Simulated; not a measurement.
**HgTe (Coloradoite, F-43m): phonons and vibrational spectra**

Aim: the vibrations of HgTe (Coloradoite, F-43m), their spectra, and whether the structure is stable.

Program: an electronic-structure code. Level of theory: DFT PBEsol, scalar-relativistic, plane waves, PAW. Results are calculated unless marked as measured.

The database entry behind the starting cell differs from later determinations by our own check (about 0.5 % short), so it need not match the best structure at ambient conditions.

### 1. Starting point

Symmetry: F-43m, No. 216, cubic system. Conventional cell: a = 6.429 Å, b = 6.429 Å, c = 6.429 Å, α = 90.00°, β = 90.00°, γ = 90.00°. Nearest to Hg lie 4 Te at 2.78 Å. Nearest to Te lie 4 Hg at 2.78 Å. Farther neighbours and most contacts between anions are not listed.

### 2. Bringing the structure to rest

Harmonic phonons are second derivatives at a point where the forces vanish, and they are wanted at zero stress, so atoms and cell are relaxed first.

The input, input.yaml:

```yaml
crystal:
  lattice:
    - [0.0, 3.2145, 3.2145]
    - [3.2145, 0.0, 3.2145]
    - [3.2145, 3.2145, 0.0]
  atoms:
    - { symbol: Hg, position: [0.0, 0.0, 0.0] }
    - { symbol: Te, position: [0.25, 0.25, 0.25] }
kpoints:
  mp_grid: { grid: [14, 14, 14] }
hamiltonian:
  xc: pbesol
scf:
  occupations: { method: gaussian, width: 0.1 }
output:
  forces: true
  stress: true
  eigenvalues: true
  write_density: true
  write_potential: true
  elf: true
  volumetric_format: npy
relax:
  adjacent_minimum: "off"
  f_tol: 0.005
  max_steps: 80
  cell: { stress_tol: 0.05 }
```

On the command line:

```sh
$ dft run input.yaml --threads 4 --pin off --max-ram 14336MiB --backend cpu --events-out ev --progress --plain --runs-dir out
```

Numbers of over 12 decimals in the logs are rounded to 6 here.

What it wrote:

```text
Engine: dft, aarch64-unknown-linux-gnu
Pseudopotentials: kind: paw
Pseudopotential: Hg, paw, valence charge 20, recommended cutoff 420 eV (normal), Hg.paw
Pseudopotential: Te, paw, valence charge 16, recommended cutoff 420 eV (normal), Te.paw
Functional definition: PBEsol
  exchange = pbesol_x
  correlation = pbesol_c
Crystal: 2 atoms, lattice volume = 66.431 Å³
Basis set: ecut = 420 eV, 1291 PW (Γ), exchange–correlation on 64×64×64 points (8 copies of the dense FFT grid, shifted against one another)
Bands: 22, of which v1, the nominal top of the filled ones, is band 18 counted from 1 (17 counted from 0)
Symmetry: 24 space group operations
Space group: F-43m (ITA 216), of the structure as read, at distance tolerance 4.1e-5 Å
k-points: 104 of 2744 (time reversal used)
Non-local potential: Hg, projectors of the file, l = 0: 3, l = 1: 2, l = 2: 2, l = 3: 1
Non-local potential: Te, projectors of the file, l = 0: 2, l = 1: 2, l = 2: 2, l = 3: 2
PAW form: soft (Blöchl's): semilocal exchange-correlation on the pseudo side does not see the compensation charge
PAW frozen core: Hg, regenerated for the run's functional, and the local potential with it (the file was generated under x = pbe(κ = 0.804, μ = 0.219515), c = pbe(β = 0.066725))
PAW frozen core: Te, regenerated for the run's functional, and the local potential with it (the file was generated under x = pbe(κ = 0.804, μ = 0.219515), c = pbe(β = 0.066725))
PAW one-centre angular grid: Hg, 590 points (default); XC on 64 Gauss nodes
PAW one-centre angular grid: Te, 590 points (default); XC on 64 Gauss nodes
Initial density: superposition of atomic densities (neutral atoms: chi_scale 0, normalization atom), corrected by the library's trained network
Initial wavefunctions: pseudopotential atomic-orbital guess
Functional: x = pbesol(κ = 0.804, μ = 0.123457), c = pbesol(β = 0.046)
SCF iter   1: F=—  HF=-20569.804557 eV  |F-HF|=—  |Δ(HF+E_count)|=         —  Δρ=2.76e-3  dr2=7.90e-3  ethr=1.77e-3  ⟨swp⟩=5.9  Hψ=10736  notcnv=0
preconditioner: auto → none  [insulator: Δε(μ)=0.347 eV  Ē_g=10.613 eV  σ=0.100 eV  W_gap=0.85  n_scr=14 (ndim 8)  ℏωp=19.3 eV  f_vac=0.179  D(μ)=0.02/eV (n_scr^D=0)  ε∞_Penn≈4.3]
SCF iter   2: F=—  HF=-20569.802222 eV  |F-HF|=—  |Δ(HF+E_count)|=   2.33e-3  Δρ=8.44e-4  dr2=3.05e-4  ethr=2.20e-5  ⟨swp⟩=3.0  Hψ=4717  notcnv=0
SCF iter   3: F=—  HF=-20569.802432 eV  |F-HF|=—  |Δ(HF+E_count)|=   2.10e-4  Δρ=4.03e-4  dr2=6.59e-5  ethr=8.46e-7  ⟨swp⟩=2.1  Hψ=2953  notcnv=0
SCF iter   4: F=—  HF=-20569.802504 eV  |F-HF|=—  |Δ(HF+E_count)|=   7.24e-5  Δρ=1.63e-4  dr2=2.21e-5  ethr=1.83e-7  ⟨swp⟩=2.0  Hψ=3291  notcnv=0
SCF iter   5: F=—  HF=-20569.802501 eV  |F-HF|=—  |Δ(HF+E_count)|=   3.17e-6  Δρ=2.11e-5  dr2=1.81e-7  ethr=6.14e-8  ⟨swp⟩=2.0  Hψ=3121  notcnv=0
SCF iter   6: F=-20569.802501 eV  HF=-20569.802501 eV  |F-HF|=5.09e-11  |Δ(HF+E_count)|=   3.38e-7  Δρ=4.09e-6  dr2=9.07e-9  ethr=2.78e-10  ⟨swp⟩=11.8  Hψ=16892  notcnv=0
SCF 1 converged in 6 iterations: F = -20569.802501 eV  dr2 = 9.07e-9
  greatest PAW one-centre occupation: 1.000 electrons in one spin orbital (limit 2), on the Hg atom at site 0 (counted from 0), in its partial waves of l = 0
relax step   1: F+E_penalty+E_count = -20569.80250127 eV  Δ(F+E_penalty+E_count) = +0.000e0 eV  max|allowed force component| = 7.980e-17 eV/Å  Δτ_max = 0.0000 Å  P = +1.727 GPa  Ω = 66.431 Å³  (6 SCF iters, dr2 threshold 1.00e-7 eV, accepted)
Crystal: 2 atoms, lattice volume = 70.555 Å³
Basis set: ecut = 420 eV, 1411 PW (Γ), exchange–correlation on 64×64×64 points (8 copies of the dense FFT grid, shifted against one another)
Initial density: handed on by an earlier stage of this run
Initial wavefunctions: those handed on with the density
iter 1 solved again at ethr=9.80e-6 eV; its pass at ethr=3.10e-3 eV (dr2=3.53e-3 eV) is discarded
SCF iter   1: F=—  HF=-20569.811342 eV  |F-HF|=—  |Δ(HF+E_count)|=         —  Δρ=2.02e-3  dr2=4.06e-3  ethr=9.80e-6  ⟨swp⟩=2.0  Hψ=13607  notcnv=0
preconditioner: auto → none  [insulator: Δε(μ)=0.297 eV  Ē_g=10.373 eV  σ=0.100 eV  W_gap=0.87  n_scr=14 (ndim 8)  ℏωp=18.8 eV  f_vac=0.189  D(μ)=0.02/eV (n_scr^D=0)  ε∞_Penn≈4.3]
SCF iter   2: F=—  HF=-20569.810370 eV  |F-HF|=—  |Δ(HF+E_count)|=   9.71e-4  Δρ=9.20e-4  dr2=6.38e-4  ethr=9.80e-6  ⟨swp⟩=2.0  Hψ=3121  notcnv=0
SCF iter   3: F=—  HF=-20569.810197 eV  |F-HF|=—  |Δ(HF+E_count)|=   1.74e-4  Δρ=3.36e-4  dr2=5.42e-5  ethr=1.77e-6  ⟨swp⟩=2.0  Hψ=3121  notcnv=0
SCF iter   4: F=—  HF=-20569.810209 eV  |F-HF|=—  |Δ(HF+E_count)|=   1.22e-5  Δρ=3.11e-5  dr2=4.14e-7  ethr=1.50e-7  ⟨swp⟩=2.1  Hψ=3232  notcnv=0
SCF iter   5: F=-20569.810209 eV  HF=-20569.810209 eV  |F-HF|=1.32e-8  |Δ(HF+E_count)|=   5.22e-7  Δρ=6.72e-6  dr2=2.93e-8  ethr=5.56e-10  ⟨swp⟩=11.3  Hψ=17505  notcnv=0
SCF 2 converged in 5 iterations: F = -20569.810209 eV  dr2 = 2.93e-8
relax step   2: F+E_penalty+E_count = -20569.81020949 eV  Δ(F+E_penalty+E_count) = -7.708e-3 eV  max|allowed force component| = 3.296e-17 eV/Å  Δτ_max = 0.0000 Å  P = -0.904 GPa  Ω = 70.555 Å³  energy of the carried Pulay correction = -7.973e-4 eV  (5 SCF iters, dr2 threshold 2.00e-7 eV, accepted)
Crystal: 2 atoms, lattice volume = 69.081 Å³
Basis set: ecut = 420 eV, 1363 PW (Γ), exchange–correlation on 64×64×64 points (8 copies of the dense FFT grid, shifted against one another)
iter 1 solved again at ethr=1.23e-6 eV; its pass at ethr=3.10e-3 eV (dr2=4.43e-4 eV) is discarded
SCF iter   1: F=—  HF=-20569.815196 eV  |F-HF|=—  |Δ(HF+E_count)|=         —  Δρ=6.87e-4  dr2=4.46e-4  ethr=1.23e-6  ⟨swp⟩=2.9  Hψ=13464  notcnv=0
preconditioner: auto → none  [insulator: Δε(μ)=0.319 eV  Ē_g=10.423 eV  σ=0.100 eV  W_gap=0.87  n_scr=14 (ndim 8)  ℏωp=19.0 eV  f_vac=0.183  D(μ)=0.02/eV (n_scr^D=0)  ε∞_Penn≈4.3]
SCF iter   2: F=—  HF=-20569.815090 eV  |F-HF|=—  |Δ(HF+E_count)|=   1.06e-4  Δρ=3.06e-4  dr2=6.84e-5  ethr=1.23e-6  ⟨swp⟩=2.0  Hψ=3122  notcnv=0
SCF iter   3: F=—  HF=-20569.815067 eV  |F-HF|=—  |Δ(HF+E_count)|=   2.28e-5  Δρ=1.12e-4  dr2=5.75e-6  ethr=1.90e-7  ⟨swp⟩=2.0  Hψ=3143  notcnv=0
SCF iter   4: F=-20569.815068 eV  HF=-20569.815068 eV  |F-HF|=4.08e-8  |Δ(HF+E_count)|=   7.90e-7  Δρ=1.13e-5  dr2=5.04e-8  ethr=5.56e-10  ⟨swp⟩=8.8  Hψ=17673  notcnv=0
SCF 3 converged in 4 iterations: F = -20569.815068 eV  dr2 = 5.04e-8
relax step   3: F+E_penalty+E_count = -20569.81506800 eV  Δ(F+E_penalty+E_count) = -4.859e-3 eV  max|allowed force component| = 3.672e-17 eV/Å  Δτ_max = 0.0000 Å  P = -0.074 GPa  Ω = 69.081 Å³  energy of the carried Pulay correction = -5.180e-4 eV  (4 SCF iters, dr2 threshold 2.00e-7 eV, accepted)
[...]
relax step   4: F+E_penalty+E_count = -20569.81512049 eV  Δ(F+E_penalty+E_count) = -5.248e-5 eV  max|allowed force component| = 1.995e-17 eV/Å  Δτ_max = 0.0000 Å  P = +0.004 GPa  Ω = 68.954 Å³  energy of the carried Pulay correction = -4.935e-4 eV  (4 SCF iters, dr2 threshold 1.35e-8 eV, accepted)
Initial wavefunctions: pseudopotential atomic-orbital guess (no wavefunctions were taken with the density)
iter 1 solved again at ethr=1.11e-7 eV; its pass at ethr=3.10e-3 eV (dr2=4.01e-5 eV) is discarded
SCF iter   1: F=—  HF=-20569.814300 eV  |F-HF|=—  |Δ(HF+E_count)|=         —  Δρ=3.16e-4  dr2=2.13e-6  ethr=1.11e-7  ⟨swp⟩=4.0  Hψ=16911  notcnv=0
preconditioner: auto → none  [insulator: Δε(μ)=0.320 eV  Ē_g=10.445 eV  σ=0.100 eV  W_gap=0.87  n_scr=14 (ndim 8)  ℏωp=19.0 eV  f_vac=0.184  D(μ)=0.02/eV (n_scr^D=0)  ε∞_Penn≈4.3]
SCF iter   2: F=—  HF=-20569.815285 eV  |F-HF|=—  |Δ(HF+E_count)|=   9.85e-4  Δρ=1.57e-4  dr2=4.67e-7  ethr=5.93e-9  ⟨swp⟩=2.4  Hψ=3262  notcnv=0
SCF iter   3: F=—  HF=-20569.815572 eV  |F-HF|=—  |Δ(HF+E_count)|=   2.87e-4  Δρ=3.35e-5  dr2=4.90e-8  ethr=1.30e-9  ⟨swp⟩=2.1  Hψ=3751  notcnv=0
SCF iter   4: F=—  HF=-20569.815584 eV  |F-HF|=—  |Δ(HF+E_count)|=   1.21e-5  Δρ=7.46e-6  dr2=6.58e-9  ethr=1.36e-10  ⟨swp⟩=2.0  Hψ=3746  notcnv=0
SCF iter   5: F=—  HF=-20569.815584 eV  |F-HF|=—  |Δ(HF+E_count)|=   5.90e-7  Δρ=1.38e-6  dr2=1.02e-9  ethr=1.83e-11  ⟨swp⟩=2.0  Hψ=3226  notcnv=0
SCF iter   6: F=—  HF=-20569.815584 eV  |F-HF|=—  |Δ(HF+E_count)|=   8.01e-9  Δρ=2.39e-7  dr2=3.37e-11  ethr=2.84e-12  ⟨swp⟩=2.0  Hψ=3345  notcnv=0
SCF iter   7: F=-20569.815584 eV  HF=-20569.815584 eV  |F-HF|=1.46e-11  |Δ(HF+E_count)|=  1.75e-10  Δρ=3.08e-8  dr2=8.20e-13  ethr=1.00e-12  ⟨swp⟩=6.5  Hψ=10231  notcnv=0
SCF 5 converged in 7 iterations: F = -20569.815584 eV  dr2 = 8.20e-13
relax step   5: F+E_penalty+E_count = -20569.81558430 eV  Δ(F+E_penalty+E_count) = -4.638e-4 eV  max|allowed force component| = 4.857e-17 eV/Å  Δτ_max = 0.0000 Å  P = -0.001 GPa  Ω = 68.954 Å³  stress off target by 6.95e-4 GPa  SCF on the basis re-selected at this cell (its energy is not comparable with the rows above)  (7 SCF iters)
basis re-selected at this cell: Δ(F+E_penalty+E_count) = -4.638e-4 eV, ΔP = -0.004 GPa vs the last step (what re-selecting the basis moved, of the pressure what is left beyond the Pulay correction that the steps carried, after the strain that the cell walked since its last selection, with what the two solves' SCF thresholds leave and, on support functions, any second-order correction that the steps lacked; it is no m [...]
SCF converged after 7 iterations
Free energy (F): -20569.815584 eV
Harris-Foulkes:  -20569.815584 eV  (|F-HF|=1.46e-11)
Internal energy: -20569.815476 eV  (E = F + TS)
E sigma→0 (E₀):  -20569.815530 eV
Entropy (-TS):   -0.000108 eV (-0.054 meV/atom)
Fermi energy:    8.328187 eV
--- Per-component energies (eV) ---
  E_band       = -785.346256
  E_kinetic    = 784.156519
  E_local      = -4853.976973  (includes V_loc(G=0)·N_el)
  E_nonlocal   = -231.611947
  E_hartree    = 2352.417314
  E_xc         = -341.855810
  E_vxc        = -365.276632  (∫ρ·V_xc dr)
  E_paw        = -14385.277161  (= ΣΔE_a)
  E_vpaw       = -823.472609  (= ΣTr[D̂ρ^β])
  E_aug_tail   = 0.000716  (compensation charges beyond the density's cutoff)
  E_ewald      = -3894.371601
  E_core_change = 0.703466  (= ΣΔE_core)
  E_smearing   = -0.000108  (= −TS)
  E_closure    = -0.000000  (closes the sum)
  Σ components = -20569.815584   (vs F -20569.815584, Δ=0.00e0)
--- Forces (eV/Å), atoms counted from 1 ---
  atom   1  Hg     0.00000000    -0.00000000    -0.00000000
  atom   2  Te    -0.00000000     0.00000000     0.00000000
  max |Σ_I F_I| component: 6.48e-17 eV/Å
--- Stress (GPa, compression-positive) ---
       -0.000695      -0.000000       0.000000
       -0.000000      -0.000695       0.000000
        0.000000       0.000000      -0.000695
  P = ⅓ Tr σ = -0.0007 GPa (-0.007 kbar)
--- Band table (eV; the first three rows and the last of 104) ---
  k-point 0: bands = [... 14 lower, 1.5419, 7.4018, 8.2497, 8.2497, 8.2497, 12.4882, 12.4882, 12.4882]
  k-point 1: bands = [... 14 lower, 1.5411, 6.9436, 8.1910, 8.1910, 8.5695, 12.3920, 12.5685, 12.5685]
  k-point 2: bands = [... 14 lower, 1.5395, 6.1591, 8.0361, 8.0361, 8.9215, 12.3944, 12.7724, 12.7724]
  k-point 103: bands = [... 14 lower, 2.1163, 2.8321, 5.6860, 5.7804, 11.2203, 12.4915, 13.8219, 14.4582]
--- Relaxed structure (4 steps of the walk, 4 accepted, 1 SCFs on fresh bases) ---
  F+E_penalty+E_count = -20569.81558430 eV   max|allowed force component| = 4.857e-17 eV/Å   (the final SCF, on the basis selected at the relaxed cell)
  cell:  # Å, volume = 68.9537 Å³
    - [0, 3.254687, 3.254687]
    - [3.254687, 0, 3.254687]
    - [3.254687, 3.254687, 0]
  atoms:
    - { symbol: Hg, position: [0, 0, 0] }
    - { symbol: Te, position: [0.25, 0.25, 0.25] }
```

The job ended after 23 s (4 threads of Arm Neoverse V1, shared host; peak memory 0.52 GiB; 86 s of CPU time).

The steps of the relaxation:

| step | energy less that of the first step (eV) | largest force component (eV/Å) | pressure (GPa) | volume (Å³) |
| --- | --- | --- | --- | --- |
| 1 | 0.0000 | 0.0000 | 1.73 | 66.43 |
| 2 | -0.0077 | 0.0000 | -0.90 | 70.55 |
| 3 | -0.0126 | 0.0000 | -0.07 | 69.08 |
| 4 | -0.0126 | 0.0000 | 0.00 | 68.95 |
| 5* | -0.0131 | 0.0000 | 0.00 | 68.95 |

Relaxation steps marked * repeat the geometry before them on a plane-wave basis chosen anew for their cell, so energy and pressure can jump there.

The run keeps the 24 symmetry operations that it works with, so distortions that break them were not tested.

| conventional cell, symmetrised | before | after | change |
| --- | --- | --- | --- |
| a (Å) | 6.429 | 6.509 | +1.3 % |
| b (Å) | 6.429 | 6.509 | +1.3 % |
| c (Å) | 6.429 | 6.509 | +1.3 % |
| volume (Å³/atom) | 33.22 | 34.48 | +3.8 % |

Final coordinates:

```
Hg Te
1.0
     0.00000    3.25469    3.25469
     3.25469    0.00000    3.25469
     3.25469    3.25469    0.00000
Hg Te
1 1
Direct
  0.00000 0.00000 0.00000
  0.25000 0.25000 0.25000
```

This step gave:

```yaml
pressure: -6.95e-4 GPa
volume_per_atom: 34.48 Å³
gap_on_the_k_mesh: 0 eV
```

Valence density in the ac plane of a cell with a along [110], b along [-110] and c along [001] of the cube at fractional y = 0.000, with atoms of Hg and Te within 0.2 Å of it. It is the smooth field of the valence electrons, not physical close to the nuclei.

Ten steps, logarithmic in the rise over the least value, from '_' (0 e/Å³) to '@' (15 e/Å³), each cell a mean:
```
@@%%++::..........::==##@@@@%%++::..........::==##@@
##**==::::------::::--++####**==::::------::::--++##
==--::::--++****==--::--====--::::--++****==--::--==
....::::==##@@%%**--::........::::==##@@%%**--::....
____..::++%%@@@@**--::..______..::++%%@@@@**--::..__
____..::==**%%##++::..________..::==**%%##++::..____
______..::==++==--::..__________..::==++==--::..____
________..::::::....______________..::::::....______
__________......____________________......__________
____________________________________________________
____________________________________________________
____________________________________________________
____________________________________________________
..______________________....______________________..
::::..______________....::::::..______________....::
++==::..____________::--++++==::..____________::--++
%%##==::__________..--**%%%%##==::__________..--**%%
@@%%**::..______..::==##@@@@%%**::..______..::==##@@
```
Columns run along a (9.2 Å), rows up along c (6.5 Å), edges of the conventional cell, whose origin can differ from the input's. Atoms in or near the plane, at fractional coordinates: Hg at (0.50, 0.00), Hg at (0.00, 0.00), Te at (0.75, 0.75), Te at (0.25, 0.75).

ELF in the ac plane of a cell with a along [110], b along [-110] and c along [001] of the cube at fractional y = 0.000, with atoms of Hg and Te within 0.2 Å of it. It is the smooth field of the valence electrons, not physical close to the nuclei.

Ten even steps from '_' (0.01) to '@' (0.69), each cell a mean:
```
%%##++--++##%%%%**====**%%%%##++--++##%%%%**====**%%
##**====##%%####%%**==++**##**====##%%####%%**==++**
++====####++====##%%++--==++====####++====##%%++--==
----++%%**::__..==####==------++%%**::__..==####==--
::--**%%**....__==##%%==::::--**%%**....__==##%%==::
__::**%%##==..::++##%%==..__::**%%##==..::++##%%==..
__..++%%%%##****##%%**--____..++%%%%##****##%%**--__
____::**%%%%%%%%%%##==..______::**%%%%%%%%%%##==..__
______::==**####++--..__________::==**####++--..____
________..::::::..________________..::::::..________
____________________________________________________
____________________________________________________
....____________________......____________________..
::::....____________..::::::::....____________..::::
==----::..________::----====----::..________::----==
**++==--::______..--==++++**++==--::______..--==++++
####++==::......::--++**######++==::......::--++**##
@@##**==--======----++##%%@@##**==--======----++##%%
```
Columns run along a (9.2 Å), rows up along c (6.5 Å), edges of the conventional cell, whose origin can differ from the input's. Atoms in or near the plane, at fractional coordinates: Hg at (0.50, 0.00), Hg at (0.00, 0.00), Te at (0.75, 0.75), Te at (0.25, 0.75).

Electrostatic potential energy in the ac plane of a cell with a along [110], b along [-110] and c along [001] of the cube at fractional y = 0.000, with atoms of Hg and Te within 0.2 Å of it. With pseudopotentials it is smooth inside the atoms' cores, unlike the true potential.

Ten even steps from '_' (-37 eV) to '@' (24 eV), each cell a mean:
```
____--**############++________--**############++____
__::++****++++++**##**--..__::++****++++++**##**--..
++++****++++****==**##**++++++****++++****==**##**++
######**==%%@@@@**++############**==%%@@@@**++######
######**==@@@@@@##==############**==@@@@@@##==######
%%%%##**==##@@%%++++####%%%%%%##**==##@@%%++++####%%
%%%%####++======++**##%%%%%%%%####++======++**##%%%%
%%%%%%####******######%%%%%%%%%%####******######%%%%
%%%%%%%%############%%%%%%%%%%%%%%############%%%%%%
%%%%%%%%%%%%%%%%%%%%%%%%%%%%%%%%%%%%%%%%%%%%%%%%%%%%
%%%%%%%%%%%%%%%%%%%%%%%%%%%%%%%%%%%%%%%%%%%%%%%%%%%%
%%%%%%%%%%%%%%%%%%%%%%%%%%%%%%%%%%%%%%%%%%%%%%%%%%%%
%%%%%%%%%%%%%%%%%%%%%%%%%%%%%%%%%%%%%%%%%%%%%%%%%%%%
######%%%%%%%%%%%%%%%%##########%%%%%%%%%%%%%%%%####
**######%%%%%%%%%%%%####****######%%%%%%%%%%%%####**
::==**####%%%%%%%%####++--::==**####%%%%%%%%####++--
____==####%%%%%%####++::______==####%%%%%%####++::__
____::**############==________::**############==____
```
Columns run along a (9.2 Å; values clipped at the 3rd and 97th percentile), rows up along c (6.5 Å), edges of the conventional cell, whose origin can differ from the input's. Atoms in or near the plane, at fractional coordinates: Hg at (0.50, 0.00), Hg at (0.00, 0.00), Te at (0.75, 0.75), Te at (0.25, 0.75).

In this step the volume went from 33.22 to 34.48 Å³/atom.

[end of part 1 of 2]

[Logs are printed without paths, hosts, clocks, repeated set-up lines and the standing remarks that a program may print on its own settings, such as how far it seeks lower states.]

[Hosts, paths, dates, database ids (printed as entryN), source tags and the programs' standing remarks are cut or masked in the printed files.]
